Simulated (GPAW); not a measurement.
K2S (Fm-3m), treated twice.

```
K S
1.0
     0.00000    3.69550    3.69550
     3.69550    0.00000    3.69550
     3.69550    3.69550    0.00000
K S
2 1
Direct
  0.25000 0.25000 0.25000
  0.75000 0.75000 0.75000
  0.00000 0.00000 0.00000
```

The cell and positions come from the Crystallography Open Database and are kept as given unless a step says otherwise.

The first (GPAW, G0W0 on PBE, PAW, 4×4×4 mesh, 120 bands, screening to 65 eV, Godby-Needs plasmon pole) moved the gap on the mesh from 2.40 eV to 3.82 eV.

What gap does the second give (GPAW, G0W0 on PBE, PAW, 4×4×4 mesh, 120 bands, screening to 65 eV, full frequency, Hilbert transform)?

3.80 eV, that is −0.03 eV from the first. These two treatments agree here; that need not hold for other pole counts or grids.

These stock PAW sets were not made for GW.

In the G0W0 run levels were corrected at 2 k points alone, so a gap called «on the mesh» is the least over those, and an edge elsewhere would be missed.

Wall times in the study that this comes from, which may hold more runs than are used here (GPAW, PBE, K2S, 3 atoms, k-mesh 4×4×4, cutoff 450 eV), all on 4 MPI ranks of Arm Neoverse V2, shared host:

| run | bands | screening cutoff | frequencies | wall time |
| --- | --- | --- | --- | --- |
| states at fixed density | 130 | – | – | 22 s |
| G0W0 | 120 | 65 eV | plasmon pole | 39 s |
| G0W0 | 120 | 65 eV | full frequency | 55 s |

Each time is that of one step. Some steps read the files of earlier runs, which need not all be listed here.

[Paths, hosts, dates, memory and timing lines, banners, echoed tables and standing remarks are left out of the program output.]

[Logs are printed without paths, hosts, clocks, repeated set-up lines and the standing remarks that a program may print on its own settings, such as how far it seeks lower states.]

[Runs of the session that timed out or met a known fault of the program may be left out.]

[Hosts, paths, dates, database ids (printed as entryN), source tags and the programs' standing remarks are cut or masked in the printed files.]
